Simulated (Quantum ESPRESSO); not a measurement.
# Energy-loss spectra of LiF (Griceite) at finite momentum

What would EELS show for LiF (Griceite) at finite q?

Main program and level: Quantum ESPRESSO 7.5; DFT, PBE, plane waves with norm-conserving potentials (PseudoDojo), scalar-relativistic, Liouville-Lanczos linear response at finite momentum transfer.

**1. Set-up**

It takes space group Fm-3m (No. 225, cubic). Conventional cell: a = 4.028 Å, b = 4.028 Å, c = 4.028 Å, α = 90.00°, β = 90.00°, γ = 90.00°. F has 6 Li at 2.01 Å nearest. Nearest to Li lie 6 F at 2.01 Å. Farther neighbours and most contacts between anions are not listed.

**2. Ground state**

The self-consistent density comes first; it also tells whether there is a gap, which decides the occupations and the need for a Drude term.

This step: DFT, PBE, plane waves with norm-conserving potentials (PseudoDojo), scalar-relativistic, ground state (Quantum ESPRESSO 7.5).

scf.in reads:

```
&control
  calculation = 'scf'
  prefix = 'x'
  outdir = './tmp'
  pseudo_dir = './'
  verbosity = 'high'
/
&system
  ibrav = 0
  nat = 2
  ntyp = 2
  ecutwfc = 90
  occupations = 'smearing'
  smearing = 'fd'
  degauss = 0.003675
  nbnd = 9
/
&electrons
  conv_thr = 1e-09
  electron_maxstep = 100
/
ATOMIC_SPECIES
  F 1.0 F.upf
  Li 1.0 Li.upf
CELL_PARAMETERS angstrom
  0.000000000000 2.014000000000 2.014000000000
  2.014000000000 0.000000000000 2.014000000000
  2.014000000000 2.014000000000 0.000000000000
ATOMIC_POSITIONS crystal
  F 0.500000000000 0.500000000000 0.500000000000
  Li 0.000000000000 0.000000000000 0.000000000000
K_POINTS automatic
  10 10 10 0 0 0
```

The run is started by

```sh
$ mpirun -n 4 pw.x -nk 4 -in scf.in
```

The log of the run:

```text
for quantum simulation of materials; please cite

     using ibrav=0 with symmetry is DISCOURAGED, use correct ibrav instead

     G-vector sticks info
     --------------------
     sticks:   dense  smooth     PW     G-vecs:    dense   smooth      PW
     Sum         721     721    223                12675    12675    2133

     Using Slab Decomposition

     bravais-lattice index     =            0
     lattice parameter (alat)  =       5.3824  a.u.
[...]
hartree contribution      =      16.67874497 Ry
     xc contribution           =     -14.60520930 Ry
     ewald contribution        =     -40.94827666 Ry

     convergence has been achieved in   9 iterations

     XML data file, charge density, pseudopotentials, collected wavefunctions

                                        0.00s GPU  (     349 calls)

=------------------------------------------------------------------------------=
   JOB DONE.
=------------------------------------------------------------------------------=
[key lines of the parts left out:]
!    total energy              =     -63.98234454 Ry
the Fermi energy is     8.9376 ev
```

Wall time 5.7 s (4 MPI ranks of Arm Neoverse N1, shared host); peak memory 0.05 GiB; 22 s of CPU time.

Read-outs, printed or worked out from the files:

```
total energy           : -63.98 Ry
gap on the k-mesh      : 9.114 eV
direct gap on the mesh : 9.114 eV
```

There is a gap, 9.11 eV on this mesh (points off the mesh can give less).

**3. Ground state with the final occupations**

With the gap or the metal settled, the ground state is repeated with the fitting occupations, and the later steps take its density.

Edit scf.in of step 2 so:

```diff
@@ -12,6 +12,3 @@
   ecutwfc = 90
-  occupations = 'smearing'
-  smearing = 'fd'
-  degauss = 0.003675
-  nbnd = 9
+  occupations = 'fixed'
 /
```

The run is started by

```sh
$ mpirun -n 4 pw.x -nk 4 -in scf.in
```

The log of the run:

```text
[banner, memory and clock lines left out]

     using ibrav=0 with symmetry is DISCOURAGED, use correct ibrav instead

     G-vector sticks info

     bravais-lattice index     =            0
     lattice parameter (alat)  =       5.3824  a.u.
     unit-cell volume          =     110.2567 (a.u.)^3
     number of atoms/cell      =            2
     number of atomic types    =            2
     number of electrons       =        10.00
     number of Kohn-Sham states=            5
[...]
!    total energy              =     -63.98234454 Ry
     estimated scf accuracy    <          1.0E-09 Ry

     The total energy is the sum of the following terms:
     one-electron contribution =     -25.10749167 Ry
     hartree contribution      =      16.67859513 Ry
     xc contribution           =     -14.60517133 Ry
     ewald contribution        =     -40.94827666 Ry

     convergence has been achieved in   7 iterations

     XML data file, charge density, pseudopotentials, collected wavefunctions

                                        0.00s GPU  (     261 calls)
```

Run time: 3.4 s. Hardware: 4 MPI ranks; peak memory 0.05 GiB; 13 s of CPU time.

**4. Loss function, TDDFT**

At finite momentum transfer the loss function −Im 1/ε shows plasmons and single-particle transitions.

This step: DFT, PBE, plane waves with norm-conserving potentials (PseudoDojo), scalar-relativistic, Liouville-Lanczos linear response at finite momentum transfer (Quantum ESPRESSO 7.5).

eels.in reads:

```
&lr_input
  prefix = 'x'
  outdir = './tmp'
  restart = .false.
/
&lr_control
  calculator = 'lanczos'
  itermax = 300
  q1 = 0.13599
  q2 = 0.0
  q3 = 0.0
  approximation = 'TDDFT'
  pseudo_hermitian = .true.
/
```

spectrum.in reads:

```
&lr_input
  prefix = 'x'
  outdir = './tmp'
  eels = .true.
  itermax0 = 300
  itermax = 20000
  extrapolation = 'osc'
  epsil = 0.02205
  units = 1
  start = 0.0
  end = 40
  increment = 0.08
/
```

The run is started by

```sh
$ mpirun -n 4 turbo_eels.x -nk 4 -in eels.in
$ turbo_spectrum.x -in spectrum.in
```

The log of the run:

```text
[banner, memory and clock lines left out]

     IMPORTANT: XC functional enforced from input :
     Exchange-correlation= PBE
                           (   1   4   3   4   0   0   0)
     Any further DFT definition will be discarded

     G-vector sticks info

     I. Timrov, N. Vast, R. Gebauer, and S. Baroni,
     Electron energy loss and inelastic x-ray scattering cross sections
     from time-dependent density-functional perturbation theory
     Phys. Rev. B 88, 064301 (2013); ibid. 91, 139901 (2015).

     I. Timrov, N. Vast, R. Gebauer, and S. Baroni,
     to time-dependent density-functional perturbation theory
     Comp. Phys. Commun. 196, 460 (2015).

     O. Motornyi, N. Vast, I. Timrov, O. Baseggio, S. Baroni, and A. Dal Corso
     Electron energy loss spectroscopy of bulk gold with ultrasoft
     pseudopotentials and the Liouville-Lanczos method
     Phys. Rev. B  102, 035156 (2020).

     Using the TDDFT approximation

     Transferred momentum: q = (   0.13599   0.00000   0.00000  ) in units 2*pi/a

     G-vector sticks info

     bravais-lattice index     =            0
     lattice parameter (alat)  =       5.3824  a.u.
     unit-cell volume          =     110.2567 (a.u.)^3
     number of atoms/cell      =            2
     number of atomic types    =            2
     number of electrons       =        10.00
     number of Kohn-Sham states=            5
     kinetic-energy cutoff     =      90.0000  Ry
     charge density cutoff     =     360.0000  Ry
     Exchange-correlation= PBE
                           (   1   4   3   4   0   0   0)

     celldm(1)=   5.382367  celldm(2)=   0.000000  celldm(3)=   0.000000
     celldm(4)=   0.000000  celldm(5)=   0.000000  celldm(6)=   0.000000

     crystal axes: (cart. coord. in units of alat)
               a(1) = (   0.000000   0.707107   0.707107 )
               a(2) = (   0.707107   0.000000   0.707107 )
               a(3) = (   0.707107   0.707107   0.000000 )

     reciprocal axes: (cart. coord. in units 2 pi/alat)
               b(1) = ( -0.707107  0.707107  0.707107 )
               b(2) = (  0.707107 -0.707107  0.707107 )
               b(3) = (  0.707107  0.707107 -0.707107 )

     ./F.upf
     Pseudo is Norm-conserving + core correction, Zval =  7.0
     Generated using ONCVPSP code by D. R. Hamann
     Using radial grid of  832 points,  5 beta functions with:
                l(1) =   0
                l(2) =   0
                l(3) =   1
                l(4) =   1
                l(5) =   2

     ./Li.upf
     Pseudo is Norm-conserving, Zval =  3.0
     Generated using ONCVPSP code by D. R. Hamann
     Using radial grid of 1944 points,  4 beta functions with:
                l(1) =   0
                l(2) =   0
                l(3) =   1
                l(4) =   1

     atomic species   valence    mass     pseudopotential
     F                 7.00     1.00000     F ( 1.00)
     Li                3.00     1.00000     Li( 1.00)

     48 Sym. Ops., with inversion, found

   Cartesian axes

     site n.     atom                  positions (alat units)
         1        F      tau(   1) = (   0.7071068   0.7071068   0.7071068  )
         2        Li     tau(   2) = (   0.0000000   0.0000000   0.0000000  )

     number of k points=   360

     Number of k-points >= 100: set verbosity='high' to print them.

     Dense  grid:    12675 G-vectors     FFT dimensions: (  36,  36,  36)

     The potential is recalculated from file :

     Starting wfcs are    6 atomic wfcs

     Band Structure Calculation
     Davidson diagonalization with overlap

     ethr =  1.00E-11,  avg # of iterations =  8.1

     End of band structure calculation

     Number of k-points >= 100: set verbosity='high' to print the bands.

     highest occupied level (ev):     0.9068

     XML data file, pseudopotentials, collected wavefunctions

     bravais-lattice index     =            0
     lattice parameter (a_0)   =       5.3824  a.u.
     unit-cell volume          =     110.2567 (a.u.)^3
     number of atoms/cell      =            2
     number of atomic types    =            2
     kinetic-energy cut-off    =      90.0000  Ry
     charge density cut-off    =     360.0000  Ry
     Exchange-correlation= PBE
                           (   1   4   3   4   0   0   0)

     celldm(1)=    5.38237  celldm(2)=    0.00000  celldm(3)=    0.00000
     celldm(4)=    0.00000  celldm(5)=    0.00000  celldm(6)=    0.00000

     crystal axes: (cart. coord. in units of a_0)
               a(1) = (  0.0000  0.7071  0.7071 )
               a(2) = (  0.7071  0.0000  0.7071 )
               a(3) = (  0.7071  0.7071  0.0000 )

     reciprocal axes: (cart. coord. in units 2 pi/a_0)
               b(1) = ( -0.7071  0.7071  0.7071 )
               b(2) = (  0.7071 -0.7071  0.7071 )
               b(3) = (  0.7071  0.7071 -0.7071 )

     Atoms inside the unit cell:

   Cartesian axes

     site n.  atom      mass           positions (a_0 units)
        1     F       1.0000   tau( 1) = (    0.70711    0.70711    0.70711  )
        2     Li      1.0000   tau( 2) = (    0.00000    0.00000    0.00000  )

      8 Sym.Ops. (no q -> -q+G )

                                    s                        frac. trans.

      isym =  1     identity

 cryst.   s( 1) = (     1          0          0      )
                  (     0          1          0      )
                  (     0          0          1      )

 cart.    s( 1) = (  1.0000000 -0.0000000  0.0000000 )
                  ( -0.0000000  1.0000000  0.0000000 )
                  ( -0.0000000  0.0000000  1.0000000 )

 cryst.   s( 2) = (    -1          0          0      )
                  (    -1          0          1      )
                  (    -1          1          0      )

 cart.    s( 2) = (  1.0000000  0.0000000 -0.0000000 )
                  ( -0.0000000 -1.0000000 -0.0000000 )
                  ( -0.0000000 -0.0000000 -1.0000000 )

 cryst.   s( 3) = (     0         -1          1      )
                  (     0          0          1      )
                  (    -1          0          1      )

 cart.    s( 3) = (  1.0000000 -0.0000000 -0.0000000 )
                  ( -0.0000000 -0.0000000  1.0000000 )
                  ( -0.0000000 -1.0000000  0.0000000 )

 cryst.   s( 4) = (     0          1         -1      )
                  (    -1          1          0      )
                  (     0          1          0      )

 cart.    s( 4) = (  1.0000000  0.0000000  0.0000000 )
                  ( -0.0000000  0.0000000 -1.0000000 )
                  ( -0.0000000  1.0000000 -0.0000000 )

 cryst.   s( 5) = (     0         -1          1      )
[...]
cart.    s( 5) = (  1.0000000 -0.0000000 -0.0000000 )
[...]
cryst.   s( 6) = (     0          1         -1      )
[...]
cart.    s( 6) = (  1.0000000  0.0000000  0.0000000 )
[...]
cryst.   s( 7) = (    -1          0          0      )
                  (    -1          1          0      )
                  (    -1          0          1      )

 cart.    s( 7) = (  1.0000000 -0.0000000  0.0000000 )
                  ( -0.0000000 -0.0000000 -1.0000000 )
                  ( -0.0000000 -1.0000000 -0.0000000 )

 cryst.   s( 8) = (     1          0          0      )
                  (     0          0          1      )
                  (     0          1          0      )

 cart.    s( 8) = (  1.0000000  0.0000000 -0.0000000 )
                  ( -0.0000000  0.0000000  1.0000000 )
                  ( -0.0000000  1.0000000  0.0000000 )

     G cutoff =  264.1736  (  12675 G-vectors)     FFT grid: ( 36, 36, 36)
     number of k points=   360
                       cart. coord. in units 2pi/a_0
        k(    1) = (   0.0000000   0.0000000   0.0000000), wk =   0.0020000
        k(    2) = (   0.1359900   0.0000000   0.0000000), wk =   0.0000000
        k(    3) = (   0.0707107   0.0707107  -0.0707107), wk =   0.0080000
        k(    4) = (   0.2067007   0.0707107  -0.0707107), wk =   0.0000000
        k(    5) = (   0.1414214   0.1414214  -0.1414214), wk =   0.0080000
        k(    6) = (   0.2774114   0.1414214  -0.1414214), wk =   0.0000000
        k(    7) = (   0.2121320   0.2121320  -0.2121320), wk =   0.0080000
        k(    8) = (   0.3481220   0.2121320  -0.2121320), wk =   0.0000000
        k(    9) = (   0.2828427   0.2828427  -0.2828427), wk =   0.0080000
        k(   10) = (   0.4188327   0.2828427  -0.2828427), wk =   0.0000000
        k(   11) = (  -0.3535534  -0.3535534   0.3535534), wk =   0.0080000
        k(   12) = (  -0.2175634  -0.3535534   0.3535534), wk =   0.0000000
        k(   13) = (   0.1414214  -0.0000000   0.0000000), wk =   0.0020000
        k(   14) = (   0.2774114  -0.0000000   0.0000000), wk =   0.0000000
        k(   15) = (   0.2121320   0.0707107  -0.0707107), wk =   0.0080000
        k(   16) = (   0.3481220   0.0707107  -0.0707107), wk =   0.0000000
[...]
k(  353) = (  -0.3535534   0.6363961  -0.0707107), wk =   0.0160000
        k(  354) = (  -0.2175634   0.6363961  -0.0707107), wk =   0.0000000
        k(  355) = (   0.0000000  -0.2828427  -0.7071068), wk =   0.0080000
        k(  356) = (   0.1359900  -0.2828427  -0.7071068), wk =   0.0000000
        k(  357) = (   0.2828427  -0.0000000  -0.7071068), wk =   0.0040000
        k(  358) = (   0.4188327  -0.0000000  -0.7071068), wk =   0.0000000
        k(  359) = (  -0.2828427  -0.0000000   0.7071068), wk =   0.0040000
        k(  360) = (  -0.1468527  -0.0000000   0.7071068), wk =   0.0000000

     ./F.upf
     Pseudo is Norm-conserving + core correction, Zval =  7.0
     Generated using ONCVPSP code by D. R. Hamann
     Using radial grid of  832 points,  5 beta functions with:
                l(1) =   0
                l(2) =   0
                l(3) =   1
                l(4) =   1
                l(5) =   2

     ./Li.upf
     Pseudo is Norm-conserving, Zval =  3.0
     Generated using ONCVPSP code by D. R. Hamann
     Using radial grid of 1944 points,  4 beta functions with:
                l(1) =   0
                l(2) =   0
                l(3) =   1
                l(4) =   1

     LANCZOS LINEAR-RESPONSE SPECTRUM CALCULATION

     Using the pseudo-Hermitian Lanczos algorithm

     Number of Lanczos iterations =    300

     Lanczos iteration:      1
     alpha(00000001)=  0.000000
     beta (00000001)=  0.365757
     gamma(00000001)=  0.365757
     z1=       1  0.000000000000000E+00  0.000000000000000E+00

     Lanczos iteration:      2
     alpha(00000002)=  0.000000
     beta (00000002)= 10.045089
     gamma(00000002)= 10.045089
     z1=       1  0.364114945244720E-01 -0.545916701768870E-19

     Lanczos iteration:      3
     alpha(00000003)=  0.000000
     beta (00000003)= 24.155665
     gamma(00000003)= 24.155665
     z1=       1  0.000000000000000E+00  0.000000000000000E+00

     Lanczos iteration:      4
     alpha(00000004)=  0.000000
     beta (00000004)= 35.130655
     gamma(00000004)= 35.130655
     z1=       1 -0.250363644442512E-01  0.164483905936568E-15

     Lanczos iteration:      5
     alpha(00000005)=  0.000000
     beta (00000005)= 48.659300
     gamma(00000005)= 48.659300
     z1=       1  0.000000000000000E+00  0.000000000000000E+00

     Lanczos iteration:      6
     alpha(00000006)=  0.000000
     beta (00000006)= 54.736723
     gamma(00000006)= 54.736723
     z1=       1  0.222565748070752E-01 -0.209620210478561E-15

     Lanczos iteration:      7
     alpha(00000007)=  0.000000
     beta (00000007)= 43.425576
     gamma(00000007)= 43.425576
     z1=       1  0.000000000000000E+00  0.000000000000000E+00

     Lanczos iteration:      8
     alpha(00000008)=  0.000000
     beta (00000008)= 41.848555
     gamma(00000008)= 41.848555
     z1=       1 -0.230952918560684E-01  0.255624165898990E-15

     Lanczos iteration:      9
     alpha(00000009)=  0.000000
     beta (00000009)= 45.441834
     gamma(00000009)= 45.441834
     z1=       1  0.000000000000000E+00  0.000000000000000E+00

     Lanczos iteration:     10
     alpha(00000010)=  0.000000
     beta (00000010)= 50.346078
     gamma(00000010)= 50.346078
     z1=       1  0.208455647753901E-01 -0.187439731144189E-15

[... 280 further cycles ...]
     Lanczos iteration:    291
     alpha(00000291)=  0.000000
     beta (00000291)= 45.954682
     gamma(00000291)= 45.954682
     z1=       1  0.000000000000000E+00  0.000000000000000E+00

     Lanczos iteration:    292
     alpha(00000292)=  0.000000
     beta (00000292)= 46.571104
     gamma(00000292)= 46.571104
     z1=       1 -0.163146089506392E-02  0.249610705543333E-14

     Lanczos iteration:    293
     alpha(00000293)=  0.000000
     beta (00000293)= 46.093394
     gamma(00000293)= 46.093394
     z1=       1  0.000000000000000E+00  0.000000000000000E+00

     Lanczos iteration:    294
     alpha(00000294)=  0.000000
     beta (00000294)= 46.494371
     gamma(00000294)= 46.494371
     z1=       1  0.161739095808443E-02 -0.288835259701175E-14

     Lanczos iteration:    295
     alpha(00000295)=  0.000000
     beta (00000295)= 45.943716
     gamma(00000295)= 45.943716
     z1=       1  0.000000000000000E+00  0.000000000000000E+00

     Lanczos iteration:    296
     alpha(00000296)=  0.000000
     beta (00000296)= 46.749767
     gamma(00000296)= 46.749767
     z1=       1 -0.158950432314741E-02  0.324855095969025E-14

     Lanczos iteration:    297
     alpha(00000297)=  0.000000
     beta (00000297)= 45.902654
     gamma(00000297)= 45.902654
     z1=       1  0.000000000000000E+00  0.000000000000000E+00

     Lanczos iteration:    298
     alpha(00000298)=  0.000000
     beta (00000298)= 46.547206
     gamma(00000298)= 46.547206
     z1=       1  0.156749414947833E-02 -0.361484687025237E-14

     Lanczos iteration:    299
     alpha(00000299)=  0.000000
     beta (00000299)= 45.971801
     gamma(00000299)= 45.971801
     z1=       1  0.000000000000000E+00  0.000000000000000E+00

     Lanczos iteration:    300
     alpha(00000300)=  0.000000
     beta (00000300)= 46.676331
     gamma(00000300)= 46.676331
     z1=       1 -0.154383460315146E-02  0.396855526999974E-14
     End of Lanczos iterations

     Finished linear response calculation...

                                        0.00s GPU  (     150 calls)
                                        0.00s GPU  (    6750 calls)

     US routines

     EELS routines
                                        0.00s GPU  (     150 calls)
```

It took 3.5 min on 4 MPI ranks; peak memory 0.11 GiB.

This step gave:

```
f-sum rule violated by                                    : 72.79 %
centre of weight of the strongest loss peak in the window : 24.09 eV
```

(Part 1 of 2 ends here.)

[Machine, clock, banner and «Message from routine» lines are left out of the logs.]

[Logs are printed without paths, hosts, clocks, repeated set-up lines and the standing remarks that a program may print on its own settings, such as how far it seeks lower states.]

[Hosts, paths, dates, database ids (printed as entryN), source tags and the programs' standing remarks are cut or masked in the printed files.]
